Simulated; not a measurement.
# CaO (Fm-3m): Si_O, q = −2

One charge state (−2) of a substitutional impurity in CaO (Fm-3m), run in a cell of 54 host atoms with 1 O taken out and 1 Si put in.

Method: plane-wave PAW DFT, r2SCAN; relaxation and single points of a defect supercell at fixed charge in a uniform background.

### 1. Set-up

The cell holds 54 atoms: 27 Ca, 26 O and 1 Si. Its edges and angles: a = 10.173 Å, b = 10.173 Å, c = 10.173 Å, α = 60.0°, β = 60.0°, γ = 60.0°. It derives from CaO (space group Fm-3m). Nearest the centre at fractional (0.500, 0.500, 0.500): Si28 at 0.00 Å, Ca51 at 2.40 Å, Ca47 at 2.40 Å, Ca35 at 2.40 Å, Ca45 at 2.40 Å, Ca29 at 2.40 Å, Ca33 at 2.40 Å, O22 at 3.39 Å. The cell carries charge −2.

Coordinates:

```xyz
54
Lattice="0.0000 7.1931 7.1931 7.1931 0.0000 7.1931 7.1931 7.1931 0.0000" Properties=species:S:1:pos:R:3 pbc="T T T"
Ca    0.0000    0.0000    0.0000
O     2.3977    2.3977    2.3977
Ca    2.3977    2.3977    0.0000
O     4.7954    4.7954    2.3977
Ca    4.7954    4.7954    0.0000
O     7.1931    7.1931    2.3977
Ca    2.3977    0.0000    2.3977
O     4.7954    2.3977    4.7954
Ca    4.7954    2.3977    2.3977
O     7.1931    4.7954    4.7954
Ca    7.1931    4.7954    2.3977
O     9.5908    7.1931    4.7954
Ca    4.7954    0.0000    4.7954
O     7.1931    2.3977    7.1931
Ca    7.1931    2.3977    4.7954
O     9.5908    4.7954    7.1931
Ca    9.5908    4.7954    4.7954
O    11.9885    7.1931    7.1931
Ca    0.0000    2.3977    2.3977
O     2.3977    4.7954    4.7954
Ca    2.3977    4.7954    2.3977
O     4.7954    7.1931    4.7954
Ca    4.7954    7.1931    2.3977
O     7.1931    9.5908    4.7954
Ca    2.3977    2.3977    4.7954
O     4.7954    4.7954    7.1931
Ca    4.7954    4.7954    4.7954
Si    7.1931    7.1931    7.1931
Ca    7.1931    7.1931    4.7954
O     9.5908    9.5908    7.1931
Ca    4.7954    2.3977    7.1931
O     7.1931    4.7954    9.5908
Ca    7.1931    4.7954    7.1931
O     9.5908    7.1931    9.5908
Ca    9.5908    7.1931    7.1931
O    11.9885    9.5908    9.5908
Ca    0.0000    4.7954    4.7954
O     2.3977    7.1931    7.1931
Ca    2.3977    7.1931    4.7954
O     4.7954    9.5908    7.1931
Ca    4.7954    9.5908    4.7954
O     7.1931   11.9885    7.1931
Ca    2.3977    4.7954    7.1931
O     4.7954    7.1931    9.5908
Ca    4.7954    7.1931    7.1931
O     7.1931    9.5908    9.5908
Ca    7.1931    9.5908    7.1931
O     9.5908   11.9885    9.5908
Ca    4.7954    4.7954    9.5908
O     7.1931    7.1931   11.9885
Ca    7.1931    7.1931    9.5908
O     9.5908    9.5908   11.9885
Ca    9.5908    9.5908    9.5908
O    11.9885   11.9885   11.9885
```

Screening for the image-charge correction: ε∞ = 3.85, ε0 = 16.67, computed on the host (DFPT, PBEsol, on the r2SCAN cell), and a cell off the functional's own equilibrium shifts the ionic part.

The cell's shortest repeat is 10.2 Å.

### 2. Relaxation, r2SCAN

Random displacements of about 0.05 Å break the site symmetry at the start, so that the relaxation can reach a distorted minimum if there is one. Forces are taken at one point at (¼, ¼, ¼). The cell holds 2 electrons more than the neutral one, with a uniform background that keeps it neutral on the whole.

The input, qm2.relax/input.yaml:

```yaml
crystal:
  lattice:
    - [0.0, 2.39769239, 2.39769239]
    - [2.39769239, 0.0, 2.39769239]
    - [2.39769239, 2.39769239, 0.0]
  atoms:
    - { symbol: Ca, position: [0.0, 0.0, 0.0] }
    - { symbol: O, position: [0.5, 0.5, 0.5] }
  supercell: [3, 3, 3]
  defects: [{ substitution: { at: 27, symbol: Si } }]
total_charge: -2
basis:
  ecutwfc: 500
  xc_grid: 2
hamiltonian:
  xc: r2scan
  pseudopotentials: { kind: paw, paw: { folder: soft_1 } }
kpoints:
  mp_grid: { grid: [1, 1, 1], shift: [0.25, 0.25, 0.25] }
scf:
  occupations: { method: fixed }
  max_iter: 80
output:
  forces: true
  charged_corrections: { epsilon: 3.85, static_epsilon: 16.67 }
relax:
  f_tol: 0.02
  max_steps: 80
  random_displacement: { amplitude: 0.05, seed: 2113 }
checkpoint:
  write: "../qm2.relax.run"
  compress: false
  write_wavefunctions: true
  write_every: 100000
```

The run is started by

```
$ dft run input.yaml --threads 4 --pin off --max-ram 15073MiB --backend cpu --events-out ev --progress --plain --runs-dir out
```

Numbers of over 12 decimals in the logs are rounded to 6 here.

The log of the run:

```text
[... repeated set-up lines and file paths are left out, and long positions are rounded to six places ...]
Engine: dft, aarch64-unknown-linux-gnu
Pseudopotentials: kind: paw
Pseudopotential: Ca, paw, valence charge 10, recommended cutoff 500 eV (meta_gga), soft_1/Ca.paw
Pseudopotential: O, paw, valence charge 6, recommended cutoff 500 eV (meta_gga), soft_1/O.paw
Pseudopotential: Si, paw, valence charge 4, recommended cutoff 500 eV (meta_gga), soft_1/Si.paw
Functional definition: r2SCAN
  parameter k0 = 0.174
  parameter k1 = 0.065
  parameter a1 = 4.9479
  exchange = r2scan_x(k0 = k0, k1 = k1, a1 = a1)
  correlation = r2scan_c
Crystal: 54 atoms, lattice volume = 744.345 Å³
Basis set: ecut = 500 eV, 18883 PW (Γ), exchange–correlation on 150×150×150 points (8 copies of the dense FFT grid, shifted against one another)
Bands: 270, of which v1, the nominal top of the filled ones, is band 216 counted from 1 (215 counted from 0)
Symmetry: 1 space group operations
k-points: 1
Non-local potential: Ca, projectors of the file, l = 0: 3, l = 1: 2, l = 2: 2
Non-local potential: O, projectors of the file, l = 0: 2, l = 1: 2, l = 2: 1
Non-local potential: Si, projectors of the file, l = 0: 2, l = 1: 2, l = 2: 1
PAW form: soft (Blöchl's): semilocal exchange-correlation on the pseudo side does not see the compensation charge
PAW frozen core: Ca, regenerated for the run's functional (the file was generated under x = pbe(κ = 0.804, μ = 0.219515), c = pbe(β = 0.066725))
PAW frozen core: O, regenerated for the run's functional (the file was generated under x = pbe(κ = 0.804, μ = 0.219515), c = pbe(β = 0.066725))
PAW frozen core: Si, regenerated for the run's functional (the file was generated under x = pbe(κ = 0.804, μ = 0.219515), c = pbe(β = 0.066725))
PAW one-centre angular grid: Ca, 302 points (default); XC on 160 Gauss nodes
PAW one-centre angular grid: O, 302 points (default); XC on 160 Gauss nodes
PAW one-centre angular grid: Si, 302 points (default); XC on 160 Gauss nodes
Initial density: superposition of atomic densities (chi_scale 0.1, normalization cell, long waves kept (reshape's long-wave potential 0.37 eV rms))
Initial wavefunctions: pseudopotential atomic-orbital guess
Functional: x = r2scan, c = r2scan; τ floored in thin density (d = 2e-4 eV/Å³)
SCF iter   1: F=—  HF=-64695.217450 eV  |F-HF|=—  |Δ(HF+E_count)|=         —  Δρ=1.04e-1  dr2=1.14e2  dr2_τ=1.66e0  ethr=3.10e-3  ⟨swp⟩=7.0  Hψ=1159  notcnv=0  defer=51
preconditioner: auto → Resta (q_TF=auto, 2.492 Å⁻¹)  ε∞=3.1  [insulator: Δε(μ)=1.362 eV  Ē_g=18.052 eV  n_scr=180 (ndim 8)  ℏωp=26.5 eV  f_vac=0.000  ε∞_Penn≈3.1]
SCF iter   2: F=—  HF=-64678.368781 eV  |F-HF|=—  |Δ(HF+E_count)|=    1.68e1  Δρ=4.44e-2  dr2=1.80e1  dr2_τ=2.81e0  ethr=3.10e-3  ⟨swp⟩=7.0  Hψ=1106  notcnv=0  defer=50
SCF iter   3: F=—  HF=-64676.759088 eV  |F-HF|=—  |Δ(HF+E_count)|=    1.61e0  Δρ=1.83e-2  dr2=3.33e0  dr2_τ=2.11e-1  ethr=3.10e-3  ⟨swp⟩=4.0  Hψ=693  notcnv=0  defer=50
SCF iter   4: F=—  HF=-64677.537473 eV  |F-HF|=—  |Δ(HF+E_count)|=   7.78e-1  Δρ=6.82e-3  dr2=4.28e-1  dr2_τ=2.08e-2  ethr=7.71e-4  ⟨swp⟩=4.0  Hψ=388  notcnv=0  defer=50
SCF iter   5: F=—  HF=-64677.620465 eV  |F-HF|=—  |Δ(HF+E_count)|=   8.30e-2  Δρ=2.18e-3  dr2=2.95e-2  dr2_τ=3.21e-3  ethr=9.92e-5  ⟨swp⟩=4.0  Hψ=421  notcnv=0  defer=52
SCF iter   6: F=—  HF=-64677.620529 eV  |F-HF|=—  |Δ(HF+E_count)|=   6.44e-5  Δρ=8.87e-4  dr2=4.41e-3  dr2_τ=7.06e-4  ethr=6.83e-6  ⟨swp⟩=2.0  Hψ=334  notcnv=0  defer=52
SCF iter   7: F=—  HF=-64677.621707 eV  |F-HF|=—  |Δ(HF+E_count)|=   1.18e-3  Δρ=1.85e-4  dr2=1.64e-4  dr2_τ=2.31e-5  ethr=1.02e-6  ⟨swp⟩=2.0  Hψ=378  notcnv=0  defer=52
SCF iter   8: F=—  HF=-64677.621845 eV  |F-HF|=—  |Δ(HF+E_count)|=   1.38e-4  Δρ=5.84e-5  dr2=1.95e-5  dr2_τ=2.05e-6  ethr=3.80e-8  ⟨swp⟩=2.0  Hψ=419  notcnv=0  defer=52
SCF iter   9: F=-64677.621845 eV  HF=-64677.621847 eV  |F-HF|=2.28e-6  |Δ(HF+E_count)|=   2.43e-6  Δρ=2.41e-5  dr2=3.52e-6  dr2_τ=4.39e-7  ethr=2.31e-9  ⟨swp⟩=5.0  Hψ=757  notcnv=0
SCF 1 converged in 9 iterations: F = -64677.621845 eV  dr2 = 3.52e-6
  greatest PAW one-centre occupation: 0.995 electrons in one spin orbital (limit 2), on the Ca atom at site 26 (counted from 0), in its partial waves of l = 0
relax step   1: F+E_penalty+E_count = -64677.62184468 eV  Δ(F+E_penalty+E_count) = +0.000e0 eV  max|allowed force component| = 3.900e0 eV/Å  Δτ_max = 0.0000 Å  (9 SCF iters, dr2 threshold 1.00e-5 eV, accepted)
[... the SCF cycles and remarks between the steps are left out from here to the last step ...]
relax step   2: F+E_penalty+E_count = -64680.28682045 eV  Δ(F+E_penalty+E_count) = -2.665e0 eV  max|allowed force component| = 5.843e-1 eV/Å  Δτ_max = 0.1947 Å  (6 SCF iters, dr2 threshold 1.00e-4 eV, accepted)
relax step   3: F+E_penalty+E_count = -64680.44185757 eV  Δ(F+E_penalty+E_count) = -1.550e-1 eV  max|allowed force component| = 3.902e-1 eV/Å  Δτ_max = 0.0953 Å  (6 SCF iters, dr2 threshold 2.13e-5 eV, accepted)
relax step   4: F+E_penalty+E_count = -64680.54114657 eV  Δ(F+E_penalty+E_count) = -9.929e-2 eV  max|allowed force component| = 7.512e-2 eV/Å  Δτ_max = 0.0404 Å  (5 SCF iters, dr2 threshold 9.52e-6 eV, accepted)
relax step   5: F+E_penalty+E_count = -64680.53876276 eV  Δ(F+E_penalty+E_count) = +2.384e-3 eV  max|allowed force component| = 8.840e-2 eV/Å  Δτ_max = 0.0179 Å  (7 SCF iters, rejected (line search))
relax step   6: F+E_penalty+E_count = -64680.54213880 eV  Δ(F+E_penalty+E_count) = -9.922e-4 eV  max|allowed force component| = 2.379e-2 eV/Å  Δτ_max = 0.0068 Å  (7 SCF iters, accepted)
SCF iter   1: F=—  HF=-64680.540529 eV  |F-HF|=—  |Δ(HF+E_count)|=         —  Δρ=1.30e-4  dr2=2.02e-4  dr2_τ=1.02e-3  ethr=2.63e-7  ⟨swp⟩=5.0  Hψ=690  notcnv=0  defer=52
SCF iter   2: F=—  HF=-64680.540789 eV  |F-HF|=—  |Δ(HF+E_count)|=   2.60e-4  Δρ=5.65e-5  dr2=2.05e-5  dr2_τ=2.74e-6  ethr=4.67e-8  ⟨swp⟩=2.0  Hψ=504  notcnv=0  defer=52
SCF iter   3: F=—  HF=-64680.542252 eV  |F-HF|=—  |Δ(HF+E_count)|=   1.46e-3  Δρ=2.49e-5  dr2=3.53e-6  dr2_τ=5.35e-7  ethr=4.73e-9  ⟨swp⟩=2.0  Hψ=347  notcnv=0  defer=48
SCF iter   4: F=—  HF=-64680.542252 eV  |F-HF|=—  |Δ(HF+E_count)|=   2.56e-7  Δρ=9.34e-6  dr2=4.92e-7  dr2_τ=6.18e-8  ethr=8.18e-10  ⟨swp⟩=2.0  Hψ=329  notcnv=0  defer=48
SCF iter   5: F=-64680.542252 eV  HF=-64680.542252 eV  |F-HF|=3.86e-9  |Δ(HF+E_count)|=   1.34e-7  Δρ=2.10e-6  dr2=2.79e-8  dr2_τ=4.33e-9  ethr=2.31e-11  ⟨swp⟩=4.0  Hψ=788  notcnv=0
SCF 7 converged in 5 iterations: F = -64680.542252 eV  dr2 = 2.79e-8
relax step   7: F+E_penalty+E_count = -64680.54225236 eV  Δ(F+E_penalty+E_count) = -1.136e-4 eV  max|allowed force component| = 2.046e-3 eV/Å  Δτ_max = 0.0022 Å  (5 SCF iters, accepted)
NSCF: frozen V_eff on 1 k-points
the band table was solved once a step of the walk had ended and its energy, with any forces and stress, was formed, with the checks that follow a solve (1238 applications of the Hamiltonian). They found nothing against the state; [...]
iter 1 solved again at ethr=6.47e-12 eV; its pass at ethr=3.10e-3 eV (dr2=2.79e-8 eV) is discarded
SCF iter   1: F=—  HF=-64680.542252 eV  |F-HF|=—  |Δ(HF+E_count)|=         —  Δρ=2.10e-6  dr2=2.79e-8  dr2_τ=4.32e-9  ethr=6.47e-12  ⟨swp⟩=1.0  Hψ=751  notcnv=0
SCF iter   2: F=-64680.542252 eV  HF=-64680.542252 eV  |F-HF|=4.54e-9  |Δ(HF+E_count)|=   6.04e-9  Δρ=1.20e-6  dr2=8.95e-9  dr2_τ=7.80e-10  ethr=6.46e-12  ⟨swp⟩=3.0  Hψ=564  notcnv=0
SCF 8 converged in 2 iterations: F = -64680.542252 eV  dr2 = 8.95e-9
NSCF: frozen V_eff on 1 k-points
the band table was solved once a step of the walk had ended and its energy, with any forces and stress, was formed, with the checks that follow a solve (868 applications of the Hamiltonian). They found nothing against the state; [...]
SCF converged after 2 iterations
Free energy (F): -64680.542252 eV
Harris-Foulkes:  -64680.542252 eV  (|F-HF|=4.54e-9)
Internal energy: -64680.542252 eV  (E = F + TS)
E sigma→0 (E₀):  -64680.542252 eV
Fermi energy:    10.813731 eV
--- Per-component energies (eV) ---
  E_band       = -2959.684409
  E_kinetic    = 11453.590436
  E_local      = -24013.877522  (includes V_loc(G=0)·N_el)
  E_nonlocal   = 3798.247947
  E_hartree    = 8034.729416
  E_xc         = -5411.012081
  E_vxc        = -7678.348387  (∫ρ·V_xc dr)
  E_paw        = -28327.445632  (= ΣΔE_a)
  E_vpaw       = -3057.262909  (= ΣTr[D̂ρ^β])
  E_aug_tail   = 0.007045  (compensation charges beyond the density's cutoff)
  E_vtau       = 468.500437  (kinetic-family band-sum trace: ∫τ·v_τ [+ j·A + Jᵃ·Aᵃ] dr)
  E_ewald      = -30207.916990
  E_core_change = -6.864872  (= ΣΔE_core)
  E_smearing   = -0.000000  (= −TS)
  E_closure    = -0.000000  (closes the sum)
  E_deformation_potential = -39.048825  (in the stress; not in F)
  Σ components = -64680.542252   (vs F -64680.542252, Δ=0.00e0)
--- Forces (eV/Å), atoms counted from 1 ---
  atom   1  Ca     0.00044136     0.00053002     0.00093022
  atom   2  O      0.00010356    -0.00060416    -0.00109170
  [... 9 atoms left out ...]
  atom  12  O      0.00026613     0.00033443    -0.00045924
  [... 15 atoms left out ...]
  atom  28  Si     0.00006327     0.00023406    -0.00040761
  atom  29  Ca     0.00107003     0.00064754    -0.00078313
  atom  30  O     -0.00030246    -0.00011775     0.00002726
  [... 1 atom left out ...]
  atom  32  O      0.00024015    -0.00007551    -0.00017028
  atom  33  Ca     0.00099782    -0.00082260     0.00082787
  [... 1 atom left out ...]
  atom  35  Ca     0.00016551    -0.00013339     0.00034831
  [... 9 atoms left out ...]
  atom  45  Ca    -0.00083905     0.00082360     0.00015435
  [... 1 atom left out ...]
  atom  47  Ca     0.00026516    -0.00012496     0.00003311
  [... 3 atoms left out ...]
  atom  51  Ca     0.00037282     0.00031449    -0.00049507
  [... 3 atoms left out ...]
  max |Σ_I F_I| component: 7.47e-3 eV/Å
--- Charged-cell corrections in eV (Makov–Payne, q = -2.000 e, ε = 16.670) ---
  F (periodic)     = -64680.542252  (uncorrected; the corrections below are reported, never added to it)
  E_corr1          = +0.550589  (monopole, q²α_M/2εL)
  F Makov-Payne    = -64679.991663  (F + E_corr1; no measured alignment; for a localised charge, not one spread in a band: unchecked)
  no potential alignment in this run, which stands beside a crystal: run the host's input off dft write-host-input, and read the two finished runs by dft place-levels (neither reads a slab, a wire or a sheet, whose cell leaves a vacuum)
--- Band table (eV) ---
  k-point 0: bands = ["-31.6286", "-31.6177", "-31.5927", "-31.5925", [... 262 left out ...] "15.8860", "15.9114", "15.9114", "15.9424"]
--- Relaxed structure (7 steps of the walk, 6 accepted, 0 SCFs on fresh bases) ---
  F+E_penalty+E_count = -64680.54225236 eV   max|allowed force component| = 2.046e-3 eV/Å
  atoms:
    - { symbol: Ca, position: [-8.966848658071255e-5, 4.729546477537918e-5, 0.000118] }
    - { symbol: O, position: [0.166506, 0.166655, 0.166746] }
    [... 9 atoms left out ...]
    - { symbol: O, position: [0.154782, 0.500064, 0.845232] }
    [... 15 atoms left out ...]
    - { symbol: Si, position: [0.499939, 0.500062, 0.500107] }
    - { symbol: Ca, position: [0.322220, 0.322357, 0.678429] }
    - { symbol: O, position: [0.499821, 0.499970, 0.845079] }
    [... 1 atom left out ...]
    - { symbol: O, position: [0.499904, 0.845178, 0.155006] }
    - { symbol: Ca, position: [0.322194, 0.678343, 0.322453] }
    [... 1 atom left out ...]
    - { symbol: Ca, position: [0.321541, 0.677717, 0.677845] }
    [... 9 atoms left out ...]
    - { symbol: Ca, position: [0.678208, 0.322348, 0.322431] }
    [... 1 atom left out ...]
    - { symbol: Ca, position: [0.677588, 0.321684, 0.677846] }
    [... 3 atoms left out ...]
    - { symbol: Ca, position: [0.677601, 0.677767, 0.321763] }
    [... 3 atoms left out ...]
```

The job ended after 1.9 min (4 threads of Arm Neoverse V2, shared host; peak memory 1.9 GiB).

Step by step:

| step | energy less that of the first step (eV) | largest force component (eV/Å) |
| --- | --- | --- |
| 1 | 0.0000 | 3.9003 |
| 2 | -2.6650 | 0.5843 |
| 3 | -2.8200 | 0.3902 |
| 4 | -2.9193 | 0.0751 |
| 5 | -2.9169 | 0.0884 |
| 6 | -2.9203 | 0.0238 |
| 7 | -2.9204 | 0.0020 |

Relaxation step 5 was tried and not accepted.

The atoms that moved most (Å, from the sites as typed, ahead of the random displacement):

| atom | dx | dy | dz | length |
| --- | --- | --- | --- | --- |
| Ca51 | -0.005 | -0.005 | 0.159 | 0.159 |
| Ca47 | -0.005 | 0.159 | -0.005 | 0.159 |
| Ca45 | -0.159 | 0.004 | 0.004 | 0.159 |
| Ca35 | 0.159 | -0.005 | -0.005 | 0.159 |
| Ca33 | 0.004 | -0.159 | 0.004 | 0.159 |
| Ca29 | 0.004 | 0.004 | -0.158 | 0.159 |
| O44 | -0.085 | 0.000 | 0.085 | 0.120 |
| O32 | 0.000 | -0.085 | 0.085 | 0.120 |

The largest force component ends at 0.0020 eV/Å, within the tolerance of 0.02 eV/Å. The energy fell by 2.92 eV, counted from the randomly displaced start.

Neighbours of Si28 at the end:

| atom | distance (Å) |
| --- | --- |
| Ca51 | 2.556 |
| Ca47 | 2.556 |
| Ca45 | 2.556 |
| Ca35 | 2.556 |
| Ca33 | 2.556 |
| Ca29 | 2.557 |
| O46 | 3.508 |
| O34 | 3.508 |
| O30 | 3.508 |
| O26 | 3.508 |
| O22 | 3.508 |
| O10 | 3.508 |
| O44 | 3.511 |
| O40 | 3.511 |
| O32 | 3.511 |
| O16 | 3.511 |

(Part 1 of 2 ends here.)

[Logs are printed without paths, hosts, clocks, repeated set-up lines and the standing remarks that a program may print on its own settings, such as how far it seeks lower states.]

[Hosts, paths, dates, database ids (printed as entryN), source tags and the programs' standing remarks are cut or masked in the printed files.]

[A defect's name tells the site on which it was built; relaxed atoms can leave that site.]

[For some hosts the program warned that the k-mesh of the response run may be too coarse for force constants and the static dielectric constant; such warnings are not shown here.]
